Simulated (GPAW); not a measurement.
# How B2W absorbs and reflects light

Aim: the dielectric function of B2W, and the optical constants that follow from it.

Calculated with GPAW 26.7.0; DFT, PBE, plane-wave PAW (GPAW data sets), scalar-relativistic, RPA, optical limit.

Most raw output is cut from this account.

### Step 1. The structure

Symmetry: P6/mmm, No. 191, hexagonal system. The conventional cell has a = 3.020 Å, b = 3.020 Å, c = 3.050 Å, α = 90.00°, β = 90.00°, γ = 120.00°. Nearest to W lie 12 B at 2.32 Å. B has 3 B at 1.74 Å and 6 W at 2.32 Å nearest. Farther neighbours are not listed.

### Step 2. Ground state

First the ground state: is it a metal or has it a gap?

This step: DFT, PBE, plane-wave PAW (GPAW data sets), scalar-relativistic, ground state (GPAW 26.7.0).

gs.py reads:

```python
from ase import Atoms
from ase.dft.bandgap import bandgap
from gpaw import GPAW, PW, FermiDirac

atoms = Atoms(['W', 'B', 'B'],
              cell=[[3.02000000, 0.00000000, 0.00000000],
                    [-1.51000000, 2.61539672, 0.00000000],
                    [0.00000000, 0.00000000, 3.05000000]],
              scaled_positions=[[0.00000000, 0.00000000, 0.00000000],
                                [0.66666667, 0.33333333, 0.50000000],
                                [0.33333333, 0.66666667, 0.50000000]],
              pbc=[True, True, True])
atoms.calc = GPAW(mode=PW(400), xc='PBE', kpts={'size': (9, 9, 7), 'gamma': True},
                  occupations=FermiDirac(0.05), maxiter=150, txt='gs.txt')
print('energy (eV)', atoms.get_potential_energy())
print('Fermi level (eV)', atoms.calc.get_fermi_level())
print('valence electrons', atoms.calc.get_number_of_electrons())
print('gap (eV)', bandgap(atoms.calc, output=None)[0])
print('direct gap (eV)', bandgap(atoms.calc, direct=True, output=None)[0])
atoms.calc.write('gs.gpw')
```

The run is started by

```
$ OMP_NUM_THREADS=1 python gs.py
```

Run time: 6.2 s. Hardware: 1 thread of Arm Neoverse V2, shared host; peak memory 0.13 GiB.

This step gave:

```
energy       : -24.86 eV
Fermi energy : 17.24 eV
electrons    : 20
```

There are states at the Fermi level within the smearing, so the occupations stay smeared and the carriers get a Drude term.

### Step 3. Bands for the response

The response needs many more empty bands than the density does.

This step: DFT, PBE, plane-wave PAW (GPAW data sets), scalar-relativistic, bands at fixed density (GPAW 26.7.0).

nscf.py reads:

```python
from ase.dft.bandgap import bandgap
from gpaw import GPAW, FermiDirac

calc = GPAW('gs.gpw').fixed_density(kpts={'size': (18, 18, 18), 'gamma': True}, nbands=29, convergence={'bands': 23},
                                    occupations=FermiDirac(0.05), txt='nscf.txt')
print('gap (eV)', bandgap(calc, output=None)[0])
print('direct gap (eV)', bandgap(calc, direct=True, output=None)[0])
calc.write('full.gpw', mode='all')
```

The run is started by

```
$ OMP_NUM_THREADS=1 python nscf.py
```

Run time: 53 s. Hardware: 1 thread; peak memory 0.25 GiB.

### Step 4. Dielectric function, RPA

Transitions between filled and empty bands, summed over the zone, give the optical response, so mesh, band count and broadening shape it.

The induced potential is part of this response.

This step: DFT, PBE, plane-wave PAW (GPAW data sets), scalar-relativistic, RPA, optical limit (GPAW 26.7.0).

df.py reads:

```python
from gpaw.response.df import DielectricFunction

df = DielectricFunction('full.gpw', frequencies={'type': 'nonlinear', 'domega0': 0.03, 'omega2': 8},
                        ecut=50,
                        eta=0.05,
                        nbands=23,
                        rate=0.05,
                        txt='df.txt')
for direction in ['x', 'z']:
    df.get_dielectric_function(xc='RPA', direction=direction, filename=f'df_{direction}.csv')
```

The run is started by

```
$ OMP_NUM_THREADS=1 python df.py
```

Elapsed: 14 s, on 1 thread; peak memory 0.24 GiB.

Some rows of df_x.csv (energy; Re and Im without local fields; Re and Im with them):

```text
0.000000, 24990.662130, -0.000000, 24989.085649, -0.000000
0.555532, -144.144575, 119.467529, -144.582544, 118.872073
1.143969, -37.794162, 38.004987, -37.890668, 37.994200
1.768324, -17.362327, 30.093930, -17.509192, 30.024792
2.431988, -15.487083, 19.432908, -15.581155, 19.169011
3.138794, -6.806302, 9.646341, -6.892337, 9.307135
3.893091, -5.112910, 4.697238, -5.137784, 4.677112
4.699832, -0.359516, 3.874318, -0.400706, 3.843732
5.564682, 3.634268, 3.006235, 3.611283, 3.002156
6.494155, 4.272403, 8.103371, 4.202501, 8.069886
7.495775, 4.111598, 9.464666, 4.054057, 9.414970
8.578281, 2.803216, 8.664419, 2.809743, 8.663345
9.751884, -0.346738, 8.478283, -0.369255, 8.465534
11.028587, -3.449038, 7.505355, -3.549310, 7.402624
12.422601, -3.348667, 4.595123, -3.353376, 4.555197
13.950874, -2.696350, 3.005938, -2.730430, 2.956114
15.633783, -2.223389, 2.064565, -2.225102, 2.041115
17.496047, -1.719052, 1.095022, -1.753613, 1.094952
19.567954, -0.870334, 0.823992, -0.929757, 0.835933
21.887015, -0.518464, 0.520557, -0.608225, 0.493176
24.500258, -0.279647, 0.406448, -0.319045, 0.370844
```

The Im ε has structure finer than the step of the table below, so its rows give means over 1 eV, whole bins alone (the curve runs from 0.305 to 25.0 eV). Peaks (eV: height): E ∥ x 0.7: 125; E ∥ z 1.4: 53.2, 1.8: 45.4, 2.2: 30.9.

Sum at mesh points, not converged in k. Im ε against photon energy; means over each step:

```tsv
photon energy (eV)	E ∥ x	E ∥ z
1	65.1	59.3
2	25.2	30.9
3	10.8	13.6
4	4.88	5.58
5	3.30	4.73
6	5.34	5.93
7	8.76	6.86
8	9.74	6.87
9	10.3	7.33
10	8.47	5.80
11	7.35	6.50
12	5.25	6.74
13	3.85	4.52
14	2.83	2.65
15	2.17	1.99
16	1.81	1.38
17	1.30	1.20
18	0.941	0.961
19	0.842	0.748
20	0.800	0.726
21	0.640	0.606
22	0.483	0.579
23	0.442	0.481
24	0.413	0.472
```

Values under 1 per cm are given as 1; sum at mesh points, not converged in k. Absorption coefficient against photon energy:

```tsv
photon energy (eV)	E ∥ x (1/cm)	E ∥ z (1/cm)
0.492	6.9e5	9.8e5
1.010	8.3e5	8.7e5
1.486	8.8e5	1.1e6
1.985	9.4e5	1.2e6
2.508	1.1e6	1.3e6
3.018	9.6e5	1.3e6
3.510	1.1e6	1.3e6
3.980	9.5e5	1.2e6
4.516	6.9e5	1.0e6
4.981	5.6e5	9.2e5
5.515	4.6e5	9.0e5
6.021	5.8e5	9.8e5
6.494	1.0e6	1.1e6
6.985	1.1e6	1.4e6
7.496	1.3e6	1.3e6
8.026	1.7e6	1.6e6
8.516	1.5e6	1.4e6
9.023	2.0e6	1.8e6
9.483	2.3e6	2.2e6
10.026	2.2e6	1.8e6
10.519	2.6e6	1.9e6
11.029	2.7e6	2.1e6
11.479	2.8e6	2.7e6
12.023	2.7e6	2.7e6
12.504	2.7e6	2.9e6
13.000	2.7e6	3.2e6
13.512	2.7e6	2.7e6
14.040	2.7e6	2.6e6
14.493	2.6e6	2.6e6
14.960	2.6e6	2.7e6
15.536	2.6e6	2.6e6
16.031	2.7e6	2.5e6
16.541	2.6e6	2.3e6
16.959	2.5e6	2.4e6
17.496	2.5e6	2.3e6
18.049	2.3e6	2.1e6
18.504	2.2e6	2.3e6
18.969	2.2e6	2.2e6
19.447	2.1e6	1.9e6
20.061	2.0e6	2.1e6
20.438	2.2e6	1.9e6
20.953	2.0e6	1.8e6
21.482	2.0e6	1.8e6
22.024	1.9e6	1.9e6
22.440	1.8e6	1.8e6
23.009	1.6e6	1.5e6
23.446	1.8e6	1.6e6
24.042	1.6e6	1.6e6
24.500	1.6e6	1.4e6
```

The Im ε, E ∥ x has structure finer than the step of the table below, so its rows give means over 1 eV, whole bins alone (the curve runs from 0.305 to 25.0 eV). Peaks (eV: height): without local fields 0.7: 125; with local fields 0.7: 125.

Sum at mesh points, not converged in k. Im ε, E ∥ x against photon energy; means over each step:

```tsv
photon energy (eV)	without local fields	with local fields
1	65.2	65.1
2	25.3	25.2
3	11.0	10.8
4	4.88	4.88
5	3.34	3.30
6	5.36	5.34
7	8.80	8.76
8	9.81	9.74
9	10.3	10.3
10	8.47	8.47
11	7.42	7.35
12	5.28	5.25
13	3.86	3.85
14	2.86	2.83
15	2.21	2.17
16	1.82	1.81
17	1.28	1.30
18	0.934	0.941
19	0.829	0.842
20	0.794	0.800
21	0.642	0.640
22	0.514	0.483
23	0.499	0.442
24	0.465	0.413
```

The reflectivity at normal incidence has structure finer than the step of the table below, so its rows give means over 1 eV, whole bins alone (the curve runs from 0.305 to 25.0 eV). Peaks (eV: height): E ∥ x 3.7: 68.2, 15.0: 57.7, 18.0: 61.1, 18.9: 61.4, 21.6: 55.7; E ∥ z 2.0: 82.7, 2.6: 82.4, 9.5: 47.7, 13.3: 66.0, 17.5: 61.0, 19.0: 61.0, 22.4: 48.2.

Sum at mesh points, not converged in k. The reflectivity at normal incidence by photon energy; means over each step:

```tsv
photon energy (eV)	E ∥ x (%)	E ∥ z (%)
1	84.5	88.4
2	73.3	77.2
3	67.1	76.3
4	55.1	68.3
5	21.4	40.9
6	25.3	30.7
7	33.9	33.8
8	38.5	34.7
9	42.3	37.2
10	43.8	37.2
11	49.0	35.9
12	53.1	46.3
13	54.0	59.4
14	54.0	56.5
15	54.0	58.8
16	55.6	59.7
17	56.9	55.3
18	57.2	53.0
19	53.8	55.3
20	49.1	48.5
21	51.1	45.1
22	52.7	43.7
23	44.7	38.1
24	42.6	34.8
```

Sum at mesh points, not converged in k. Loss function −Im 1/ε at q → 0 against energy loss; read off at these points:

```tsv
energy loss (eV)	E ∥ x	E ∥ z
1.0	0.00707	0.00615
2.0	0.0292	0.0153
3.0	0.0609	0.0305
4.0	0.114	0.0464
4.8	0.293	0.162
5.0	0.316	0.214
6.0	0.0777	0.154
7.0	0.0849	0.120
8.0	0.0926	0.117
9.0	0.0895	0.127
10.0	0.120	0.172
11.0	0.112	0.151
12.0	0.130	0.129
13.0	0.150	0.0978
14.0	0.179	0.168
15.0	0.191	0.171
16.0	0.194	0.222
17.0	0.256	0.281
18.0	0.284	0.383
19.0	0.375	0.365
20.0	0.503	0.574
21.0	0.618	0.849
22.0	0.790	0.843
23.0	1.34	1.55
24.0	1.51	1.48
24.5	1.55	1.98
24.8	1.84	1.90
```

From ε follow the optical constants at some laser and lamp lines:

```tsv
wavelength (nm)	n x	k x	R (%) x	1/α x	n z	k z	R (%) z	1/α z
1064	2.93	6.672	80.5	13 nm	3.21	7.647	83.1	11 nm
532	2.24	4.565	71.4	9.3 nm	2.61	5.670	77.0	7.5 nm
450	1.29	3.751	73.3	9.5 nm	1.68	4.748	77.4	7.5 nm
405	1.57	3.144	62.0	10 nm	1.52	4.095	73.7	7.9 nm
308	0.96	2.247	56.9	11 nm	0.66	2.899	76.4	8.5 nm
248	1.38	1.061	18.8	19 nm	1.08	1.744	41.3	11 nm
193	2.74	1.567	33.4	9.8 nm	1.91	1.753	33.8	8.8 nm
```

A polished face would reflect 74 % of daylight and look light grey (CIE x = 0.312, y = 0.326 under D65).

### Step 5. Summary of results

What this shows: At this level (PBE, RPA) B2W is a metal. The mesh is too coarse to trust the carriers' weight, the reflectivity or the colour to better than tens of per cent. A polished face would reflect 74 % of daylight and look light grey (CIE x = 0.312, y = 0.326 under D65). The carriers' damping of 0.05 eV is typed, not computed; it shapes the response at the lowest energies. Spin-orbit coupling is left out although heavy atoms are present. In this version of GPAW the matrix elements of the optical limit are incomplete, which can lower ε − 1 by up to a tenth where first-row anions or d states rule, and shift it by more in d metals. GPAW's carrier term has the form −ωp²/(ω + i·rate)², which damps like twice the rate and fails at low energy, so the curves leave the lowest energies out. The sum runs over mesh points 0.13 Å⁻¹ apart with no interpolation, so peaks are partly noise of the mesh, and the Drude plasma energy, a sum over the Fermi surface, isn't converged.

[Machine, clock and banner lines and Python warnings are left out of the logs.]

[Logs are printed without paths, hosts, clocks, repeated set-up lines and the standing remarks that a program may print on its own settings, such as how far it seeks lower states.]

[Hosts, paths, dates, database ids (printed as entryN), source tags and the programs' standing remarks are cut or masked in the printed files.]
